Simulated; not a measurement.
# B_As in NaAsF6 (R-3), charge 0

Aim: the structure, spin and electronic states of B_As in NaAsF6 (R-3) with charge 0. The model is a cell of 64 host atoms with 1 As taken out and 1 B put in.

Calculated with an electronic-structure code; plane-wave PAW DFT, PBEsol; relaxation and single points of a defect supercell.

In doubt: warnings of the run leave room for a lower electronic state, so energies may not be the lowest and differences between runs may mislead.

### 1. Set-up

The cell holds 64 atoms: 8 Na, 7 As, 48 F and 1 B. Its edges and angles: a = 11.316 Å, b = 11.316 Å, c = 11.316 Å, α = 56.8°, β = 56.8°, γ = 56.8°. It derives from NaAsF6 (space group R-3). Nearest the centre at fractional (0.500, 0.500, 0.500): B58 at 0.00 Å, F30 at 1.75 Å, F48 at 1.75 Å, F55 at 1.75 Å, F35 at 1.75 Å, F21 at 1.75 Å, F12 at 1.75 Å, Na25 at 3.90 Å.

Known beforehand: the electronic dielectric constant, 1.84, and the static one, (3.75, 3.75, 3.97), from a response run on this crystal (DFPT, PBEsol) at that run's own cell.

The cell's shortest repeat is 10.8 Å.

### 2. Relaxation, PBEsol

Each atom starts 0.05 Å or so off its site in a random direction: a symmetric start keeps its symmetry, and would miss off-centre moves and Jahn–Teller distortions. Forces are taken at one point at (¼, ¼, ¼).

A first try with fixed occupations did not converge (80 cycles in all, 49 s). This run has a Fermi–Dirac width of 0.01 eV.

Contents of q0.relax_smeared/input.yaml:

```yaml
crystal:
  lattice:
    - [5.38044056, 3.10639881, 9.45774258]
    - [-5.38044056, 3.10639881, 9.45774258]
    - [0.0, -6.21279762, 9.45774258]
  atoms:
    - { symbol: Na, position: [0.25, 0.25, 0.25] }
    - { symbol: As, position: [0.0, 0.0, 0.0] }
    - { symbol: F, position: [0.10462578, 0.447889, 0.34062263] }
    - { symbol: F, position: [0.447889, 0.34062263, 0.10462578] }
    - { symbol: F, position: [0.34062263, 0.10462578, 0.447889] }
    - { symbol: F, position: [0.39537422, 0.052111, 0.15937737] }
    - { symbol: F, position: [0.052111, 0.15937737, 0.39537422] }
    - { symbol: F, position: [0.15937737, 0.39537422, 0.052111] }
    - { symbol: Na, position: [0.25, 0.25, 0.75] }
    - { symbol: As, position: [0.0, 0.0, 0.5] }
    - { symbol: F, position: [0.10462578, 0.447889, 0.84062263] }
    - { symbol: F, position: [0.447889, 0.34062263, 0.60462578] }
    - { symbol: F, position: [0.34062263, 0.10462578, 0.947889] }
    - { symbol: F, position: [0.39537422, 0.052111, 0.65937737] }
    - { symbol: F, position: [0.052111, 0.15937737, 0.89537422] }
    - { symbol: F, position: [0.15937737, 0.39537422, 0.552111] }
    - { symbol: Na, position: [0.25, 0.75, 0.25] }
    - { symbol: As, position: [0.0, 0.5, 0.0] }
    - { symbol: F, position: [0.10462578, 0.947889, 0.34062263] }
    - { symbol: F, position: [0.447889, 0.84062263, 0.10462578] }
    - { symbol: F, position: [0.34062263, 0.60462578, 0.447889] }
    - { symbol: F, position: [0.39537422, 0.552111, 0.15937737] }
    - { symbol: F, position: [0.052111, 0.65937737, 0.39537422] }
    - { symbol: F, position: [0.15937737, 0.89537422, 0.052111] }
    - { symbol: Na, position: [0.25, 0.75, 0.75] }
    - { symbol: As, position: [0.0, 0.5, 0.5] }
    - { symbol: F, position: [0.10462578, 0.947889, 0.84062263] }
    - { symbol: F, position: [0.447889, 0.84062263, 0.60462578] }
    - { symbol: F, position: [0.34062263, 0.60462578, 0.947889] }
    - { symbol: F, position: [0.39537422, 0.552111, 0.65937737] }
    - { symbol: F, position: [0.052111, 0.65937737, 0.89537422] }
    - { symbol: F, position: [0.15937737, 0.89537422, 0.552111] }
    - { symbol: Na, position: [0.75, 0.25, 0.25] }
    - { symbol: As, position: [0.5, 0.0, 0.0] }
    - { symbol: F, position: [0.60462578, 0.447889, 0.34062263] }
    - { symbol: F, position: [0.947889, 0.34062263, 0.10462578] }
    - { symbol: F, position: [0.84062263, 0.10462578, 0.447889] }
    - { symbol: F, position: [0.89537422, 0.052111, 0.15937737] }
    - { symbol: F, position: [0.552111, 0.15937737, 0.39537422] }
    - { symbol: F, position: [0.65937737, 0.39537422, 0.052111] }
    - { symbol: Na, position: [0.75, 0.25, 0.75] }
    - { symbol: As, position: [0.5, 0.0, 0.5] }
    - { symbol: F, position: [0.60462578, 0.447889, 0.84062263] }
    - { symbol: F, position: [0.947889, 0.34062263, 0.60462578] }
    - { symbol: F, position: [0.84062263, 0.10462578, 0.947889] }
    - { symbol: F, position: [0.89537422, 0.052111, 0.65937737] }
    - { symbol: F, position: [0.552111, 0.15937737, 0.89537422] }
    - { symbol: F, position: [0.65937737, 0.39537422, 0.552111] }
    - { symbol: Na, position: [0.75, 0.75, 0.25] }
    - { symbol: As, position: [0.5, 0.5, 0.0] }
    - { symbol: F, position: [0.60462578, 0.947889, 0.34062263] }
    - { symbol: F, position: [0.947889, 0.84062263, 0.10462578] }
    - { symbol: F, position: [0.84062263, 0.60462578, 0.447889] }
    - { symbol: F, position: [0.89537422, 0.552111, 0.15937737] }
    - { symbol: F, position: [0.552111, 0.65937737, 0.39537422] }
    - { symbol: F, position: [0.65937737, 0.89537422, 0.052111] }
    - { symbol: Na, position: [0.75, 0.75, 0.75] }
    - { symbol: B, position: [0.5, 0.5, 0.5] }
    - { symbol: F, position: [0.60462578, 0.947889, 0.84062263] }
    - { symbol: F, position: [0.947889, 0.84062263, 0.60462578] }
    - { symbol: F, position: [0.84062263, 0.60462578, 0.947889] }
    - { symbol: F, position: [0.89537422, 0.552111, 0.65937737] }
    - { symbol: F, position: [0.552111, 0.65937737, 0.89537422] }
    - { symbol: F, position: [0.65937737, 0.89537422, 0.552111] }
  host:
    repeats: [2, 2, 2]
    atoms:
      - { symbol: Na, position: [0.5, 0.5, 0.5] }
      - { symbol: As, position: [0.0, 0.0, 0.0] }
      # ... 6 more atoms of the perfect host
basis:
  ecutwfc: 420
  xc_grid: 2
hamiltonian:
  xc: pbesol
kpoints:
  mp_grid: { grid: [1, 1, 1], shift: [0.25, 0.25, 0.25] }
scf:
  occupations: { method: fermi_dirac, width: 0.01 }
  max_iter: 80
output:
  forces: true
  charged_corrections:
    epsilon: 1.84
    static_epsilon: [3.75, 3.75, 3.97]
    defect_position: [0.5, 0.5, 0.5]
relax:
  f_tol: 0.02
  max_steps: 80
  random_displacement: { amplitude: 0.05, seed: 2008 }
checkpoint:
  write: "../q0.relax_smeared.run"
  compress: false
  write_wavefunctions: true
  write_every: 100000
```

Launch:

```
$ dft run input.yaml --threads 4 --pin off --max-ram 7536MiB --backend cpu --events-out ev --progress --plain --runs-dir out
```

Numbers of over 12 decimals in the logs are rounded to 6 here.

What it wrote:

```text
[... repeated set-up lines and file paths are left out, and long positions are rounded to six places ...]
Engine: dft, x86_64-unknown-linux-gnu
Pseudopotentials: kind: paw
Pseudopotential: Na, paw, valence charge 9, recommended cutoff 420 eV (normal), Na.paw
Pseudopotential: As, paw, valence charge 15, recommended cutoff 420 eV (normal), As.paw
Pseudopotential: F, paw, valence charge 7, recommended cutoff 420 eV (normal), F.paw
Pseudopotential: B, paw, valence charge 3, recommended cutoff 420 eV (normal), B.paw
Functional definition: PBEsol
  exchange = pbesol_x
  correlation = pbesol_c
Crystal: 64 atoms, lattice volume = 948.449 Å³
Basis set: ecut = 420 eV, 18487 PW (Γ), exchange–correlation on 160×160×160 points (8 copies of the dense FFT grid, shifted against one another)
Bands: 322, of which v1, the nominal top of the filled ones, is band 258 counted from 1 (257 counted from 0)
Symmetry: 1 space group operations
k-points: 1
Non-local potential: Na, projectors of the file, l = 0: 3, l = 1: 2, l = 2: 1
Non-local potential: As, projectors of the file, l = 0: 2, l = 1: 2, l = 2: 3, l = 3: 1
Non-local potential: F, projectors of the file, l = 0: 2, l = 1: 2, l = 2: 1
Non-local potential: B, projectors of the file, l = 0: 2, l = 1: 2, l = 2: 1
PAW form: soft (Blöchl's): semilocal exchange-correlation on the pseudo side does not see the compensation charge
PAW frozen core: Na, regenerated for the run's functional, and the local potential with it (the file was generated under x = pbe(κ = 0.804, μ = 0.219515), c = pbe(β = 0.066725))
PAW frozen core: As, regenerated for the run's functional, and the local potential with it (the file was generated under x = pbe(κ = 0.804, μ = 0.219515), c = pbe(β = 0.066725))
PAW frozen core: F, regenerated for the run's functional, and the local potential with it (the file was generated under x = pbe(κ = 0.804, μ = 0.219515), c = pbe(β = 0.066725))
PAW frozen core: B, regenerated for the run's functional, and the local potential with it (the file was generated under x = pbe(κ = 0.804, μ = 0.219515), c = pbe(β = 0.066725))
PAW one-centre angular grid: Na, 110 points (default); XC on 64 Gauss nodes
PAW one-centre angular grid: As, 590 points (default); XC on 64 Gauss nodes
PAW one-centre angular grid: F, 110 points (default); XC on 64 Gauss nodes
PAW one-centre angular grid: B, 110 points (default); XC on 64 Gauss nodes
Initial density: superposition of atomic densities (neutral atoms: chi_scale 0, normalization atom), corrected by the library's trained network
Initial wavefunctions: pseudopotential atomic-orbital guess
Functional: x = pbesol(κ = 0.804, μ = 0.123457), c = pbesol(β = 0.046)
SCF iter   1: F=—  HF=-84084.459288 eV  |F-HF|=—  |Δ(HF+E_count)|=         —  Δρ=1.62e-2  dr2=2.35e0  ethr=1.77e-3  ⟨swp⟩=4.0  Hψ=1148  notcnv=0  defer=55
preconditioner: auto → LDOS  [metal: Δε(μ)=0.006 eV  Ē_g=19.346 eV  σ=0.010 eV  W_gap=0.14  n_scr=246 (ndim 8)  ℏωp=25.0 eV  f_vac=0.326  D(μ)=107.39/eV (n_scr^D=1488)  β→1.0]
SCF iter   2: F=—  HF=-84084.156816 eV  |F-HF|=—  |Δ(HF+E_count)|=   3.02e-1  Δρ=2.94e-2  dr2=4.58e0  ethr=4.55e-4  ⟨swp⟩=3.0  Hψ=592  notcnv=0  defer=56
SCF iter   3: F=—  HF=-84083.576331 eV  |F-HF|=—  |Δ(HF+E_count)|=   5.80e-1  Δρ=1.80e-2  dr2=1.62e0  ethr=4.55e-4  ⟨swp⟩=2.0  Hψ=488  notcnv=0  defer=56
SCF iter   4: F=—  HF=-84083.692353 eV  |F-HF|=—  |Δ(HF+E_count)|=   1.16e-1  Δρ=1.75e-2  dr2=1.18e0  ethr=3.13e-4  ⟨swp⟩=2.0  Hψ=273  notcnv=0  defer=56
SCF iter   5: F=—  HF=-84083.576081 eV  |F-HF|=—  |Δ(HF+E_count)|=   1.16e-1  Δρ=1.66e-2  dr2=1.13e0  ethr=2.28e-4  ⟨swp⟩=2.0  Hψ=372  notcnv=0  defer=56
SCF iter   6: F=—  HF=-84083.541753 eV  |F-HF|=—  |Δ(HF+E_count)|=   3.43e-2  Δρ=2.83e-2  dr2=1.04e1  ethr=2.20e-4  ⟨swp⟩=2.0  Hψ=273  notcnv=0  defer=56  recentre
SCF iter   7: F=—  HF=-84083.535166 eV  |F-HF|=—  |Δ(HF+E_count)|=   6.59e-3  Δρ=1.56e-2  dr2=1.08e0  ethr=2.20e-4  ⟨swp⟩=1.0  Hψ=371  notcnv=0  defer=56
SCF iter   8: F=—  HF=-84083.527528 eV  |F-HF|=—  |Δ(HF+E_count)|=   7.64e-3  Δρ=1.44e-2  dr2=1.29e0  ethr=2.10e-4  ⟨swp⟩=1.0  Hψ=266  notcnv=0  defer=56
SCF iter   9: F=—  HF=-84083.792677 eV  |F-HF|=—  |Δ(HF+E_count)|=   2.65e-1  Δρ=4.28e-2  dr2=2.54e1  ethr=2.10e-4  ⟨swp⟩=3.0  Hψ=373  notcnv=0  defer=55  recentre
SCF iter  10: F=—  HF=-84083.663515 eV  |F-HF|=—  |Δ(HF+E_count)|=   1.29e-1  Δρ=4.23e-2  dr2=2.47e1  ethr=2.10e-4  ⟨swp⟩=1.0  Hψ=267  notcnv=0  defer=55
SCF iter  11: F=—  HF=-84083.641904 eV  |F-HF|=—  |Δ(HF+E_count)|=   2.16e-2  Δρ=4.08e-2  dr2=2.27e1  ethr=2.10e-4  ⟨swp⟩=1.0  Hψ=267  notcnv=0  defer=55
SCF iter  12: F=—  HF=-84083.788368 eV  |F-HF|=—  |Δ(HF+E_count)|=   1.46e-1  Δρ=4.24e-2  dr2=2.52e1  ethr=2.10e-4  ⟨swp⟩=2.0  Hψ=268  notcnv=0  defer=55
SCF iter  13: F=—  HF=-84083.577934 eV  |F-HF|=—  |Δ(HF+E_count)|=   2.10e-1  Δρ=2.14e-2  dr2=2.97e0  ethr=2.10e-4  ⟨swp⟩=1.0  Hψ=371  notcnv=0  defer=55
SCF iter  14: F=—  HF=-84083.518998 eV  |F-HF|=—  |Δ(HF+E_count)|=   5.89e-2  Δρ=8.90e-3  dr2=4.05e-1  ethr=2.10e-4  ⟨swp⟩=2.0  Hψ=268  notcnv=0  defer=55
SCF iter  15: F=—  HF=-84083.513695 eV  |F-HF|=—  |Δ(HF+E_count)|=   5.30e-3  Δρ=1.07e-2  dr2=4.64e-1  ethr=7.85e-5  ⟨swp⟩=1.0  Hψ=371  notcnv=0  defer=56
SCF iter  16: F=—  HF=-84083.508798 eV  |F-HF|=—  |Δ(HF+E_count)|=   4.90e-3  Δρ=3.06e-3  dr2=7.81e-2  ethr=7.85e-5  ⟨swp⟩=1.0  Hψ=266  notcnv=0  defer=56
SCF iter  17: F=—  HF=-84083.510609 eV  |F-HF|=—  |Δ(HF+E_count)|=   1.81e-3  Δρ=7.81e-3  dr2=4.10e-1  ethr=1.51e-5  ⟨swp⟩=1.0  Hψ=266  notcnv=0  defer=56  recentre
SCF iter  18: F=—  HF=-84083.506742 eV  |F-HF|=—  |Δ(HF+E_count)|=   3.87e-3  Δρ=2.73e-3  dr2=7.05e-2  ethr=1.51e-5  ⟨swp⟩=1.0  Hψ=266  notcnv=0  defer=56
SCF iter  19: F=—  HF=-84083.505014 eV  |F-HF|=—  |Δ(HF+E_count)|=   1.73e-3  Δρ=1.88e-3  dr2=1.69e-2  ethr=1.37e-5  ⟨swp⟩=1.0  Hψ=266  notcnv=0  defer=56
SCF iter  20: F=—  HF=-84083.506690 eV  |F-HF|=—  |Δ(HF+E_count)|=   1.68e-3  Δρ=4.12e-3  dr2=2.59e-1  ethr=3.27e-6  ⟨swp⟩=1.0  Hψ=266  notcnv=0  defer=56  recentre
SCF iter  21: F=—  HF=-84083.508126 eV  |F-HF|=—  |Δ(HF+E_count)|=   1.44e-3  Δρ=5.96e-3  dr2=5.10e-1  ethr=3.27e-6  ⟨swp⟩=1.0  Hψ=266  notcnv=0  defer=56
SCF iter  22: F=—  HF=-84083.515124 eV  |F-HF|=—  |Δ(HF+E_count)|=   7.00e-3  Δρ=1.33e-2  dr2=2.67e0  ethr=3.27e-6  ⟨swp⟩=1.0  Hψ=266  notcnv=0  defer=56  recentre
SCF iter  23: F=—  HF=-84083.508084 eV  |F-HF|=—  |Δ(HF+E_count)|=   7.04e-3  Δρ=5.52e-3  dr2=4.85e-1  ethr=3.27e-6  ⟨swp⟩=3.0  Hψ=373  notcnv=0  defer=55
SCF iter  24: F=—  HF=-84083.505267 eV  |F-HF|=—  |Δ(HF+E_count)|=   2.82e-3  Δρ=1.52e-3  dr2=1.27e-2  ethr=3.27e-6  ⟨swp⟩=2.0  Hψ=268  notcnv=0  defer=55
[...]
SCF iter  46: F=—  HF=-84083.505917 eV  |F-HF|=—  |Δ(HF+E_count)|=   2.64e-6  Δρ=1.57e-4  dr2=2.17e-4  ethr=5.72e-8  ⟨swp⟩=1.0  Hψ=267  notcnv=0  defer=55
SCF iter  47: F=—  HF=-84083.505908 eV  |F-HF|=—  |Δ(HF+E_count)|=   8.64e-6  Δρ=1.10e-4  dr2=1.44e-4  ethr=4.20e-8  ⟨swp⟩=1.0  Hψ=267  notcnv=0  defer=55
[...]
SCF iter  53: F=—  HF=-84083.505914 eV  |F-HF|=—  |Δ(HF+E_count)|=   3.74e-7  Δρ=5.22e-5  dr2=3.26e-5  ethr=7.47e-9  ⟨swp⟩=1.0  Hψ=267  notcnv=0  defer=55
SCF iter  54: F=—  HF=-84083.505915 eV  |F-HF|=—  |Δ(HF+E_count)|=   1.08e-6  Δρ=7.64e-5  dr2=4.77e-5  ethr=6.32e-9  ⟨swp⟩=1.0  Hψ=267  notcnv=0  defer=55
SCF iter  55: F=—  HF=-84083.505915 eV  |F-HF|=—  |Δ(HF+E_count)|=   4.18e-7  Δρ=4.55e-5  dr2=2.19e-5  ethr=6.32e-9  ⟨swp⟩=1.0  Hψ=267  notcnv=0  defer=55
SCF iter  56: F=—  HF=-84083.505914 eV  |F-HF|=—  |Δ(HF+E_count)|=   3.72e-7  Δρ=4.15e-5  dr2=1.73e-5  ethr=4.25e-9  ⟨swp⟩=1.0  Hψ=267  notcnv=0  defer=55
SCF iter  57: F=—  HF=-84083.505915 eV  |F-HF|=—  |Δ(HF+E_count)|=   2.88e-7  Δρ=3.46e-5  dr2=1.39e-5  ethr=3.36e-9  ⟨swp⟩=1.0  Hψ=267  notcnv=0  defer=55
SCF iter  58: F=—  HF=-84083.505914 eV  |F-HF|=—  |Δ(HF+E_count)|=   3.11e-7  Δρ=3.20e-5  dr2=1.03e-5  ethr=2.69e-9  ⟨swp⟩=1.0  Hψ=267  notcnv=0  defer=55
SCF iter  59: F=-84083.505908 eV  HF=-84083.505915 eV  |F-HF|=6.77e-6  |Δ(HF+E_count)|=   9.90e-8  Δρ=2.79e-5  dr2=8.03e-6  ethr=1.94e-9  ⟨swp⟩=3.0  Hψ=661  notcnv=0
SCF 1 converged in 59 iterations: F = -84083.505908 eV  dr2 = 8.03e-6
  greatest PAW one-centre occupation: 1.000 electrons in one spin orbital (limit 2), on the As atom at site 25 (counted from 0), in its partial waves of l = 2
relax step   1: F+E_penalty+E_count = -84083.50590780 eV  Δ(F+E_penalty+E_count) = +0.000e0 eV  max|allowed force component| = 3.371e0 eV/Å  Δτ_max = 0.0000 Å  (59 SCF iters, dr2 threshold 1.00e-5 eV, accepted)
[... the SCF cycles and remarks between the steps are left out from here to the last step ...]
relax step   2: F+E_penalty+E_count = -84085.39379497 eV  Δ(F+E_penalty+E_count) = -1.888e0 eV  max|allowed force component| = 2.195e0 eV/Å  Δτ_max = 0.1272 Å  (54 SCF iters, dr2 threshold 1.00e-4 eV, accepted)
relax step   3: F+E_penalty+E_count = -84086.08181832 eV  Δ(F+E_penalty+E_count) = -6.880e-1 eV  max|allowed force component| = 1.533e-1 eV/Å  Δτ_max = 0.2000 Å  (20 SCF iters, dr2 threshold 1.00e-4 eV, accepted)
relax step   4: F+E_penalty+E_count = -84086.09646430 eV  Δ(F+E_penalty+E_count) = -1.465e-2 eV  max|allowed force component| = 7.663e-3 eV/Å  Δτ_max = 0.0404 Å  (43 SCF iters, dr2 threshold 1.47e-6 eV, accepted)
iter 1 solved again at ethr=5.22e-11 eV; its pass at ethr=3.10e-3 eV (dr2=2.69e-7 eV) is discarded
SCF iter   1: F=—  HF=-84086.096471 eV  |F-HF|=—  |Δ(HF+E_count)|=         —  Δρ=5.67e-6  dr2=2.70e-7  ethr=5.22e-11  ⟨swp⟩=1.0  Hψ=895  notcnv=0  defer=56
SCF iter   2: F=—  HF=-84086.096465 eV  |F-HF|=—  |Δ(HF+E_count)|=   6.07e-6  Δρ=2.34e-5  dr2=1.58e-6  ethr=5.22e-11  ⟨swp⟩=2.0  Hψ=523  notcnv=0  defer=56
SCF iter   3: F=—  HF=-84086.096465 eV  |F-HF|=—  |Δ(HF+E_count)|=   4.14e-8  Δρ=1.35e-5  dr2=8.65e-7  ethr=5.22e-11  ⟨swp⟩=2.0  Hψ=283  notcnv=0  defer=56
SCF iter   4: F=—  HF=-84086.096465 eV  |F-HF|=—  |Δ(HF+E_count)|=   2.78e-9  Δρ=1.42e-5  dr2=8.99e-7  ethr=5.22e-11  ⟨swp⟩=1.0  Hψ=266  notcnv=0  defer=56
SCF iter   5: F=—  HF=-84086.096465 eV  |F-HF|=—  |Δ(HF+E_count)|=   9.04e-9  Δρ=8.79e-6  dr2=4.43e-7  ethr=5.22e-11  ⟨swp⟩=1.0  Hψ=266  notcnv=0  defer=56
SCF iter   6: F=—  HF=-84086.096465 eV  |F-HF|=—  |Δ(HF+E_count)|=   3.45e-9  Δρ=5.65e-6  dr2=2.40e-7  ethr=5.22e-11  ⟨swp⟩=1.0  Hψ=266  notcnv=0  defer=56
SCF iter   7: F=—  HF=-84086.096465 eV  |F-HF|=—  |Δ(HF+E_count)|=   3.04e-9  Δρ=6.11e-6  dr2=1.90e-7  ethr=4.66e-11  ⟨swp⟩=1.0  Hψ=266  notcnv=0  defer=56
SCF iter   8: F=-84086.096464 eV  HF=-84086.096465 eV  |F-HF|=6.09e-8  |Δ(HF+E_count)|=   1.25e-8  Δρ=2.78e-6  dr2=8.22e-8  ethr=1.94e-11  ⟨swp⟩=2.0  Hψ=707  notcnv=0
SCF 5 converged in 8 iterations: F = -84086.096464 eV  dr2 = 8.22e-8
relax step   5: F+E_penalty+E_count = -84086.09646446 eV  Δ(F+E_penalty+E_count) = -1.572e-7 eV  max|allowed force component| = 7.666e-3 eV/Å  Δτ_max = 0.0000 Å  (8 SCF iters, accepted)
NSCF: frozen V_eff on 1 k-points
the band table was solved once a step of the walk had ended and its energy, with any forces and stress, was formed, with the checks that follow a solve (1252 applications of the Hamiltonian). They found nothing against the state; [...]
SCF converged after 8 iterations
Free energy (F): -84086.096464 eV
Harris-Foulkes:  -84086.096465 eV  (|F-HF|=6.09e-8)
Internal energy: -84086.058308 eV  (E = F + TS)
E sigma→0 (E₀):  -84086.077386 eV
Entropy (-TS):   -0.038157 eV (-0.596 meV/atom)
Fermi energy:    -0.811741 eV
--- Per-component energies (eV) ---
  E_band       = -7288.773946
  E_kinetic    = 11618.546368
  E_local      = -65994.735700  (includes V_loc(G=0)·N_el)
  E_nonlocal   = -134.339978
  E_hartree    = 27502.535927
  E_xc         = -4628.467204
  E_vxc        = -5813.705442  (∫ρ·V_xc dr)
  E_paw        = -24018.986696  (= ΣΔE_a)
  E_vpaw       = -1969.712689  (= ΣTr[D̂ρ^β])
  E_aug_tail   = 0.097663  (compensation charges beyond the density's cutoff)
  E_ewald      = -28439.963196
  E_core_change = 9.254508  (= ΣΔE_core)
  E_smearing   = -0.038157  (= −TS)
  E_closure    = -0.000000  (closes the sum)
  Σ components = -84086.096464   (vs F -84086.096464, Δ=0.00e0)
--- Forces (eV/Å), atoms counted from 1 ---
  atom   1  Na    -0.00062966    -0.00098265     0.00049518
  atom   2  As     0.00223041     0.00078770     0.00237421
  [... 6 atoms left out ...]
  atom   9  Na    -0.00195682     0.00211553     0.00253028
  [... 2 atoms left out ...]
  atom  12  F      0.00096947    -0.00347560     0.00343162
  [... 4 atoms left out ...]
  atom  17  Na    -0.00014152     0.00095398     0.00475184
  [... 3 atoms left out ...]
  atom  21  F     -0.00318578     0.00185627     0.00242437
  [... 8 atoms left out ...]
  atom  30  F     -0.00420126    -0.00359333    -0.00284785
  [... 2 atoms left out ...]
  atom  33  Na     0.00095650    -0.00361477     0.00387870
  [... 1 atom left out ...]
  atom  35  F      0.00185403     0.00257159     0.00276833
  [... 12 atoms left out ...]
  atom  48  F      0.00497045    -0.00142053    -0.00060917
  [... 6 atoms left out ...]
  atom  55  F      0.00049999     0.00513464    -0.00289739
  [... 2 atoms left out ...]
  atom  58  B      0.00071308     0.00033613    -0.00226398
  [... 6 atoms left out ...]
  max |Σ_I F_I| component: 2.01e-4 eV/Å
--- Band table (eV) ---
  k-point 0: bands = ["-47.7611", "-47.7605", "-47.7436", "-47.7427", [... 314 left out ...] "13.3979", "13.4972", "13.5240", "13.5267"]
--- Relaxed structure (5 steps of the walk, 5 accepted, 0 SCFs on fresh bases) ---
  F+E_penalty+E_count = -84086.09646446 eV   max|allowed force component| = 7.666e-3 eV/Å
  atoms:
    - { symbol: Na, position: [0.250871, 0.250234, 0.249850] }
    - { symbol: As, position: [-0.000109, 0.000676, 0.000146] }
    [... 6 atoms left out ...]
    - { symbol: Na, position: [0.253110, 0.251876, 0.747527] }
    [... 2 atoms left out ...]
    - { symbol: F, position: [0.431924, 0.371202, 0.601049] }
    [... 4 atoms left out ...]
    - { symbol: Na, position: [0.252073, 0.746822, 0.252806] }
    [... 3 atoms left out ...]
    - { symbol: F, position: [0.370231, 0.601586, 0.432547] }
    [... 8 atoms left out ...]
    - { symbol: F, position: [0.398677, 0.568217, 0.629815] }
    [... 2 atoms left out ...]
    - { symbol: Na, position: [0.746302, 0.254089, 0.251530] }
    [... 1 atom left out ...]
    - { symbol: F, position: [0.600570, 0.433057, 0.370735] }
    [... 12 atoms left out ...]
    - { symbol: F, position: [0.629003, 0.399685, 0.567975] }
    [... 6 atoms left out ...]
    - { symbol: F, position: [0.567262, 0.630126, 0.399510] }
    [... 2 atoms left out ...]
    - { symbol: B, position: [0.499649, 0.500724, 0.500362] }
    [... 6 atoms left out ...]
```

It took 3.5 min on 4 threads of AMD EPYC 7R32 (Zen 2), shared host; peak memory 2.4 GiB; 13 min of CPU time.

(Part 1 of 2 ends here.)

[Logs are printed without paths, hosts, clocks, repeated set-up lines and the standing remarks that a program may print on its own settings, such as how far it seeks lower states.]

[Hosts, paths, dates, database ids (printed as entryN), source tags and the programs' standing remarks are cut or masked in the printed files.]

[A defect's name tells the site on which it was built; relaxed atoms can leave that site.]

[For some hosts the program warned that the k-mesh of the response run may be too coarse for force constants and the static dielectric constant; such warnings are not shown here.]
